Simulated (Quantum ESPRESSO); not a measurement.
# TePb (Fm-3m): phonons against volume, part 5 of 8

Which modes of TePb drive its thermal expansion?

Quantum ESPRESSO 7.5; DFT LDA, scalar-relativistic, plane waves, GBRV ultrasoft pseudopotentials.

So far. Step 4 (Ground state at this cell): On a basis chosen for the relaxed cell the pressure is 0.011 GPa, small enough for phonons. Step 5 (Zone-centre response): The Born charges sum to zero within 0.069 e; the rest is removed before use. Acoustic frequencies in this log differ from zero by the error of the sum rule, which ph.x does not impose.

### 6. A displaced supercell, k-mesh 4×4×4

One atom (for the harmonic constants) or a pair of atoms (for the cubic ones) is moved by a few hundredths of an ångström; the forces on all atoms give a column of force constants. The threshold is tight because the forces are small.

System of this step: TePb. The structure is orthorhombic, space group Imm2 (No. 44). Conventional cell: a = 9.014 Å, b = 12.747 Å, c = 9.014 Å, α = 90.00°, β = 90.00°, γ = 90.00°. Te has 6 Pb at 3.19 Å nearest. Nearest to Te lie 6 Pb at 3.19 Å. Nearest to Te lie 6 Pb at 3.17 to 3.19 Å. Nearest to Te lie 6 Pb at 3.19 to 3.20 Å. Pb has 6 Te at 3.17 to 3.20 Å nearest. Nearest to Pb lie 6 Te at 3.19 Å. Farther neighbours and most contacts between anions are not listed.

The input, disp-00002.in:

```
&control
   calculation = 'scf'
   prefix = 'x'
   outdir = './tmp'
   pseudo_dir = './pseudo'
   tprnfor = .true.
   disk_io = 'none'
/
&system
   ibrav = 0
   nat = 16
   ntyp = 2
   ecutwfc = 40.0
   ecutrho = 240.0
   occupations = 'fixed'
   nbnd = 82
/
&electrons
   conv_thr = 1.0d-11
   mixing_beta = 0.7
   electron_maxstep = 100
/
ATOMIC_SPECIES
 Te    127.6000  Te.upf
 Pb    207.2000  Pb.upf
CELL_PARAMETERS angstrom
     0.000000000    6.373564146    6.373564146
     6.373564146    0.000000000    6.373564146
     6.373564146    6.373564146    0.000000000
ATOMIC_POSITIONS crystal
 Te     0.250000000   0.250000000   0.250000000
 Te     0.750000000   0.250000000   0.250000000
 Te     0.250000000   0.750000000   0.250000000
 Te     0.750000000   0.750000000   0.250000000
 Te     0.250000000   0.250000000   0.750000000
 Te     0.750000000   0.250000000   0.750000000
 Te     0.250000000   0.750000000   0.750000000
 Te     0.750000000   0.750000000   0.750000000
 Pb     0.002218874   0.000000000   0.000000000
 Pb     0.500000000   0.000000000   0.000000000
 Pb     0.000000000   0.500000000   0.000000000
 Pb     0.500000000   0.500000000   0.000000000
 Pb     0.000000000   0.000000000   0.500000000
 Pb     0.500000000   0.000000000   0.500000000
 Pb     0.000000000   0.500000000   0.500000000
 Pb     0.500000000   0.500000000   0.500000000
K_POINTS automatic
 4 4 4 0 0 0
```

On the command line:

```
$ OMP_NUM_THREADS=1 mpirun -n 2 pw.x -nk 2 -in disp-00002.in > disp-00002.out
```

Log:

```text
[banner, memory and clock lines left out]
Program PWSCF v.7.5

     Message from routine setup:
     using ibrav=0 with symmetry is DISCOURAGED, use correct ibrav instead

     G-vector sticks info

     bravais-lattice index     =            0
     lattice parameter (alat)  =      17.0332  a.u.
     unit-cell volume          =    3494.4086 (a.u.)^3
     number of atoms/cell      =           16
     number of atomic types    =            2
     number of electrons       =       160.00
     number of Kohn-Sham states=           82
     kinetic-energy cutoff     =      40.0000  Ry
     charge density cutoff     =     240.0000  Ry
     scf convergence threshold =      1.0E-11
     mixing beta               =       0.7000
     number of iterations used =            8  plain     mixing
     Exchange-correlation= SLA  PZ   NOGX NOGC
                           (   1   1   0   0   0   0   0)

     celldm(1)=  17.033199  celldm(2)=   0.000000  celldm(3)=   0.000000
     celldm(4)=   0.000000  celldm(5)=   0.000000  celldm(6)=   0.000000

     crystal axes: (cart. coord. in units of alat)
               a(1) = (   0.000000   0.707107   0.707107 )
               a(2) = (   0.707107   0.000000   0.707107 )
               a(3) = (   0.707107   0.707107   0.000000 )

     reciprocal axes: (cart. coord. in units 2 pi/alat)
               b(1) = ( -0.707107  0.707107  0.707107 )
               b(2) = (  0.707107 -0.707107  0.707107 )
               b(3) = (  0.707107  0.707107 -0.707107 )

     PseudoPot. # 1 for Te read from file:
     ./pseudo/Te.upf
     Pseudo is Ultrasoft + core correction, Zval =  6.0
     Using radial grid of  891 points,  5 beta functions with:
                l(1) =   0
                l(2) =   0
                l(3) =   1
                l(4) =   1
                l(5) =   2
     Q(r) pseudized with  6 coefficients,  rinner =    1.800   1.800   1.800
                                                       1.800   1.800

     PseudoPot. # 2 for Pb read from file:
     ./pseudo/Pb.upf
     Pseudo is Ultrasoft + core correction, Zval = 14.0
     Using radial grid of  899 points,  6 beta functions with:
                l(1) =   0
                l(2) =   0
                l(3) =   1
                l(4) =   1
                l(5) =   2
                l(6) =   2
     Q(r) pseudized with  6 coefficients,  rinner =    1.000   1.000   1.000
                                                       1.000   1.000

     atomic species   valence    mass     pseudopotential
     Te                6.00   127.60000     Te( 1.00)
     Pb               14.00   207.20000     Pb( 1.00)

      4 Sym. Ops. (no inversion) found

   Cartesian axes

     site n.     atom                  positions (alat units)
         1        Te     tau(   1) = (   0.3535534   0.3535534   0.3535534  )
         2        Te     tau(   2) = (   0.3535534   0.7071068   0.7071068  )
         3        Te     tau(   3) = (   0.7071068   0.3535534   0.7071068  )
         4        Te     tau(   4) = (   0.7071068   0.7071068   1.0606602  )
         5        Te     tau(   5) = (   0.7071068   0.7071068   0.3535534  )
         6        Te     tau(   6) = (   0.7071068   1.0606602   0.7071068  )
         7        Te     tau(   7) = (   1.0606602   0.7071068   0.7071068  )
         8        Te     tau(   8) = (   1.0606602   1.0606602   1.0606602  )
         9        Pb     tau(   9) = (   0.0000000   0.0015690   0.0015690  )
        10        Pb     tau(  10) = (   0.0000000   0.3535534   0.3535534  )
        11        Pb     tau(  11) = (   0.3535534   0.0000000   0.3535534  )
        12        Pb     tau(  12) = (   0.3535534   0.3535534   0.7071068  )
        13        Pb     tau(  13) = (   0.3535534   0.3535534   0.0000000  )
        14        Pb     tau(  14) = (   0.3535534   0.7071068   0.3535534  )
        15        Pb     tau(  15) = (   0.7071068   0.3535534   0.3535534  )
        16        Pb     tau(  16) = (   0.7071068   0.7071068   0.7071068  )

     number of k points=    18
                       cart. coord. in units 2pi/alat
        k(    1) = (   0.0000000   0.0000000   0.0000000), wk =   0.0312500
        k(    2) = (   0.1767767   0.1767767  -0.1767767), wk =   0.1250000
        k(    3) = (  -0.3535534  -0.3535534   0.3535534), wk =   0.0625000
        k(    4) = (   0.3535534   0.0000000   0.0000000), wk =   0.0625000
        k(    5) = (  -0.1767767  -0.5303301   0.5303301), wk =   0.1250000
        k(    6) = (   0.0000000  -0.3535534   0.3535534), wk =   0.0625000
        k(    7) = (  -0.7071068   0.0000000   0.0000000), wk =   0.0312500
        k(    8) = (  -0.7071068   0.3535534   0.0000000), wk =   0.1250000
        k(    9) = (   0.1767767   0.1767767   0.1767767), wk =   0.1250000
        k(   10) = (  -0.3535534  -0.3535534  -0.3535534), wk =   0.0625000
        k(   11) = (   0.0000000   0.3535534   0.0000000), wk =   0.1250000
        k(   12) = (  -0.5303301  -0.1767767  -0.5303301), wk =   0.2500000
        k(   13) = (   0.5303301   0.1767767  -0.5303301), wk =   0.2500000
        k(   14) = (   0.1767767   0.5303301   0.5303301), wk =   0.1250000
        k(   15) = (  -0.3535534   0.0000000  -0.3535534), wk =   0.2500000
        k(   16) = (   0.0000000   0.3535534   0.3535534), wk =   0.0625000
        k(   17) = (   0.0000000  -0.7071068   0.0000000), wk =   0.0625000
        k(   18) = (   0.3535534  -0.7071068  -0.0000000), wk =   0.0625000

     Dense  grid:   219039 G-vectors     FFT dimensions: (  90,  90,  90)

     Smooth grid:   119485 G-vectors     FFT dimensions: (  72,  72,  72)

     Check: negative core charge=   -0.000002

     Initial potential from superposition of free atoms

     starting charge     159.9842, renormalised to     160.0000

     negative rho (up, down):  1.291E-01 0.000E+00
     Starting wfcs are  104 randomized atomic wfcs

     per-process dynamical memory:   354.9 Mb

     Self-consistent Calculation

     iteration #  1     ecut=    40.00 Ry     beta= 0.70
     Davidson diagonalization with overlap
     ethr =  1.00E-02,  avg # of iterations =  2.0

     Threshold (ethr) on eigenvalues was too large:
     Diagonalizing with lowered threshold

     Davidson diagonalization with overlap
     ethr =  1.50E-04,  avg # of iterations =  2.0

     negative rho (up, down):  1.241E-01 0.000E+00

     total energy              =   -1524.90044707 Ry
     estimated scf accuracy    <       0.22900677 Ry

     iteration #  2     ecut=    40.00 Ry     beta= 0.70
     Davidson diagonalization with overlap
     ethr =  1.43E-04,  avg # of iterations =  4.7

     negative rho (up, down):  1.266E-01 0.000E+00

[...]
total energy              =   -1524.99160194 Ry
     estimated scf accuracy    <       0.00000138 Ry

     iteration #  9     ecut=    40.00 Ry     beta= 0.70
     Davidson diagonalization with overlap
     c_bands:  4 eigenvalues not converged
     ethr =  8.63E-10,  avg # of iterations = 13.0

     negative rho (up, down):  1.280E-01 0.000E+00

     total energy              =   -1524.99160472 Ry
     estimated scf accuracy    <       0.00000189 Ry

     iteration # 10     ecut=    40.00 Ry     beta= 0.70
     Davidson diagonalization with overlap
     ethr =  8.63E-10,  avg # of iterations =  2.4

     negative rho (up, down):  1.279E-01 0.000E+00

     total energy              =   -1524.99160476 Ry
     estimated scf accuracy    <       0.00000030 Ry

     iteration # 11     ecut=    40.00 Ry     beta= 0.70
     Davidson diagonalization with overlap
     ethr =  1.88E-10,  avg # of iterations =  7.9

     negative rho (up, down):  1.279E-01 0.000E+00

     total energy              =   -1524.99160484 Ry
     estimated scf accuracy    <          9.0E-09 Ry

     iteration # 12     ecut=    40.00 Ry     beta= 0.70
     Davidson diagonalization with overlap
     c_bands:  1 eigenvalues not converged
     c_bands:  1 eigenvalues not converged
     ethr =  5.64E-12,  avg # of iterations = 17.1

     negative rho (up, down):  1.279E-01 0.000E+00

     total energy              =   -1524.99160486 Ry
     estimated scf accuracy    <          6.3E-10 Ry

     iteration # 13     ecut=    40.00 Ry     beta= 0.70
     Davidson diagonalization with overlap
     ethr =  3.96E-13,  avg # of iterations = 13.9

     negative rho (up, down):  1.279E-01 0.000E+00

     total energy              =   -1524.99160486 Ry
     estimated scf accuracy    <          5.7E-11 Ry

     iteration # 14     ecut=    40.00 Ry     beta= 0.70
     Davidson diagonalization with overlap
     ethr =  1.00E-13,  avg # of iterations =  5.8

     negative rho (up, down):  1.279E-01 0.000E+00

     total energy              =   -1524.99160486 Ry
     estimated scf accuracy    <          3.2E-11 Ry

     iteration # 15     ecut=    40.00 Ry     beta= 0.70
     Davidson diagonalization with overlap
     ethr =  1.00E-13,  avg # of iterations =  1.9

     negative rho (up, down):  1.279E-01 0.000E+00

     End of self-consistent calculation

          k = 0.0000 0.0000 0.0000 ( 15009 PWs)   bands (ev):

    -9.0324  -9.0324  -9.0324  -8.9697  -8.9697  -8.9697  -8.9697  -8.9697
    -8.9697  -8.9696  -8.9696  -8.9530  -8.9530  -8.9487  -8.9487  -8.9487
    -8.9393  -8.9393  -8.9393  -8.9362  -8.9362  -8.9362  -8.9337  -8.9337
    -8.9337  -8.9337  -8.9150  -8.9150  -8.9150  -8.9150  -8.9150  -8.9150
    -8.9150  -8.9150  -8.9044  -8.9044  -8.9044  -8.9044  -8.9044  -8.9044
    -4.6889  -3.1502  -3.1500  -3.1497  -3.1496  -2.8598  -2.8596  -2.8596
    -1.1531  -1.1530  -1.1530  -1.1529   0.2496   0.2496   0.2497   2.0967
     2.9072   2.9072   2.9074   4.7087   4.7088   4.7088   4.7089   4.7090
     4.7090   6.2543   6.2547   6.2547   6.7571   6.7571   6.7571   6.7572
     6.7572   6.7572   6.7573   6.7573   7.7457   7.7457   7.7459   7.7460
     8.2760   8.2761

          k = 0.1768 0.1768-0.1768 ( 14896 PWs)   bands (ev):

    -9.0228  -9.0227  -9.0227  -8.9781  -8.9780  -8.9779  -8.9670  -8.9670
    -8.9649  -8.9648  -8.9648  -8.9550  -8.9550  -8.9452  -8.9452  -8.9452
    -8.9433  -8.9432  -8.9432  -8.9358  -8.9340  -8.9336  -8.9336  -8.9322
    -8.9322  -8.9322  -8.9183  -8.9183  -8.9183  -8.9183  -8.9181  -8.9139
    -8.9138  -8.9138  -8.9080  -8.9080  -8.9079  -8.9066  -8.9065  -8.9065
    -4.5475  -3.5454  -3.1250  -3.1227  -3.1208  -2.9201  -2.9182  -2.9161
[...]
8.7927   9.1841

          k =-0.3536-0.3536 0.3536 ( 14932 PWs)   bands (ev):

[...]
9.7791   9.7791

          k = 0.3536 0.0000 0.0000 ( 14920 PWs)   bands (ev):

[...]
8.8680   8.8714

          k =-0.1768-0.5303 0.5303 ( 14929 PWs)   bands (ev):

[...]
8.8651   9.2463

          k = 0.0000-0.3536 0.3536 ( 14923 PWs)   bands (ev):

[...]
8.9029   8.9030

          k =-0.7071 0.0000 0.0000 ( 14916 PWs)   bands (ev):

[...]
9.3332   9.3350

          k =-0.7071 0.3536 0.0000 ( 14964 PWs)   bands (ev):

[...]
9.1389   9.1402

          k = 0.1768 0.1768 0.1768 ( 14896 PWs)   bands (ev):

[...]
8.7927   9.1841

          k =-0.3536-0.3536-0.3536 ( 14932 PWs)   bands (ev):

[...]
9.7779   9.7803

          k = 0.0000 0.3536 0.0000 ( 14920 PWs)   bands (ev):

[...]
8.8696   8.8705

          k =-0.5303-0.1768-0.5303 ( 14929 PWs)   bands (ev):

[...]
8.8650   9.2463

          k = 0.5303 0.1768-0.5303 ( 14929 PWs)   bands (ev):

[...]
8.8650   9.2465

          k = 0.1768 0.5303 0.5303 ( 14929 PWs)   bands (ev):

[...]
8.8650   9.2464

          k =-0.3536 0.0000-0.3536 ( 14923 PWs)   bands (ev):

[...]
8.9029   8.9031

          k = 0.0000 0.3536 0.3536 ( 14923 PWs)   bands (ev):

[...]
8.9029   8.9029

          k = 0.0000-0.7071 0.0000 ( 14916 PWs)   bands (ev):

[...]
9.3321   9.3340

          k = 0.3536-0.7071-0.0000 ( 14964 PWs)   bands (ev):

[...]
-8.9379  -8.9378  -8.9377  -8.9377  -8.9271  -8.9269  -8.9268  -8.9266
    -8.9253  -8.9252  -8.9251  -8.9251  -8.9213  -8.9212  -8.9211  -8.9209
    -8.9200  -8.9199  -8.9198  -8.9198  -8.9097  -8.9097  -8.9096  -8.9096
    -3.8044  -3.7991  -3.7922  -3.7872  -2.8686  -2.8668  -2.8578  -2.8560
    -0.6459  -0.6443  -0.6442  -0.6426   0.2647   0.2658   0.2691   0.2702
     3.8500   3.8541   3.8552   3.8594   4.6459   4.6498   4.6531   4.6571
     5.0484   5.0522   5.0531   5.0572   6.1279   6.1308   6.1315   6.1344
     6.5758   6.5779   6.5802   6.5824   7.2233   7.2240   7.2253   7.2259
     9.1387   9.1391

     highest occupied, lowest unoccupied level (ev):     7.7460    8.2760

!    total energy              =   -1524.99160486 Ry
     estimated scf accuracy    <          5.8E-12 Ry

     The total energy is the sum of the following terms:
     one-electron contribution =    -351.88321939 Ry
     hartree contribution      =     275.49880433 Ry
     xc contribution           =    -620.49176783 Ry
     ewald contribution        =    -828.11542198 Ry

     convergence has been achieved in  15 iterations

     negative rho (up, down):  1.279E-01 0.000E+00

     Forces acting on atoms (cartesian axes, Ry/au):

     atom    1 type  1   force =    -0.00000014   -0.00004375   -0.00004375
     atom    2 type  1   force =    -0.00000379   -0.00005720   -0.00005720
     atom    3 type  1   force =     0.00000000    0.00032976   -0.00005774
     atom    4 type  1   force =     0.00000000   -0.00005696    0.00028118
     atom    5 type  1   force =    -0.00000000   -0.00005774    0.00032976
     atom    6 type  1   force =    -0.00000000    0.00028118   -0.00005696
     atom    7 type  1   force =     0.00000379   -0.00005720   -0.00005720
     atom    8 type  1   force =     0.00000014   -0.00004375   -0.00004375
     atom    9 type  2   force =     0.00000000   -0.00143660   -0.00143660
     atom   10 type  2   force =    -0.00000000    0.00042695    0.00042695
     atom   11 type  2   force =     0.00035163    0.00002461    0.00007544
     atom   12 type  2   force =    -0.00035163    0.00007544    0.00002461
     atom   13 type  2   force =     0.00035163    0.00007544    0.00002461
     atom   14 type  2   force =    -0.00035163    0.00002461    0.00007544
     atom   15 type  2   force =     0.00000000   -0.00027626   -0.00027626
     atom   16 type  2   force =    -0.00000000    0.00079148    0.00079148

     Total force =     0.002613     Total SCF correction =     0.000005
     Message from routine punch:
     Nothing written, as per user request (disk_io='none')
```

Run time: 14 min. Hardware: 2 MPI ranks of Arm Neoverse V1, shared host; 27 min of CPU time.

Numbers from this step:

* gap on the k-mesh: 0.5300 eV

At this level the gap is 0.53 eV on the k-mesh of the self-consistent run, which can miss the band edges.

### 7. A displaced supercell, k-mesh 4×4×4 (run 2)

One atom (for the harmonic constants) or a pair of atoms (for the cubic ones) is moved by a few hundredths of an ångström; the forces on all atoms give a column of force constants. The threshold is tight because the forces are small.

disp-00001.in, as its differences from disp-00002.in of step 6:

```diff
@@ -30,3 +30,3 @@
 ATOMIC_POSITIONS crystal
- Te     0.250000000   0.250000000   0.250000000
+ Te     0.252218874   0.250000000   0.250000000
  Te     0.750000000   0.250000000   0.250000000
@@ -38,3 +38,3 @@
  Te     0.750000000   0.750000000   0.750000000
- Pb     0.002218874   0.000000000   0.000000000
+ Pb     0.000000000   0.000000000   0.000000000
  Pb     0.500000000   0.000000000   0.000000000
```

On the command line:

```
$ OMP_NUM_THREADS=1 mpirun -n 2 pw.x -nk 2 -in disp-00001.in > disp-00001.out
```

Log:

```text
[banner, memory and clock lines left out]
Program PWSCF v.7.5

     Message from routine setup:
     using ibrav=0 with symmetry is DISCOURAGED, use correct ibrav instead

     G-vector sticks info

     bravais-lattice index     =            0
     lattice parameter (alat)  =      17.0332  a.u.
     unit-cell volume          =    3494.4086 (a.u.)^3
     number of atoms/cell      =           16
     number of atomic types    =            2
     number of electrons       =       160.00
[...]
atom    1 type  1   force =     0.00000000   -0.00194528   -0.00194528
     atom    2 type  1   force =    -0.00000000    0.00024219    0.00024219
     atom    3 type  1   force =     0.00008130    0.00008576    0.00016081
[...]
atom   15 type  2   force =    -0.00000130   -0.00005709   -0.00005709
     atom   16 type  2   force =     0.00000051   -0.00004397   -0.00004397

     Total force =     0.003109     Total SCF correction =     0.000007
     Message from routine punch:
     Nothing written, as per user request (disk_io='none')
[key lines of the parts left out:]
!    total energy              =   -1524.99158932 Ry
convergence has been achieved in  17 iterations
```

Wall time 16 min (2 MPI ranks); 31 min of CPU time.

(Continued in part 6 of 8.)

[Logs are printed without paths, hosts, clocks, repeated set-up lines and the standing remarks that a program may print on its own settings, such as how far it seeks lower states.]

[Hosts, paths, dates, database ids (printed as entryN), source tags and the programs' standing remarks are cut or masked in the printed files.]

[A step with changed settings may run another functional than the one named; its input shows which.]

[Pressures of single members of a volume series are the stress at the run's cutoff; with an incomplete basis they can lie off −dE/dV of the same runs, and they are not shown converged.]
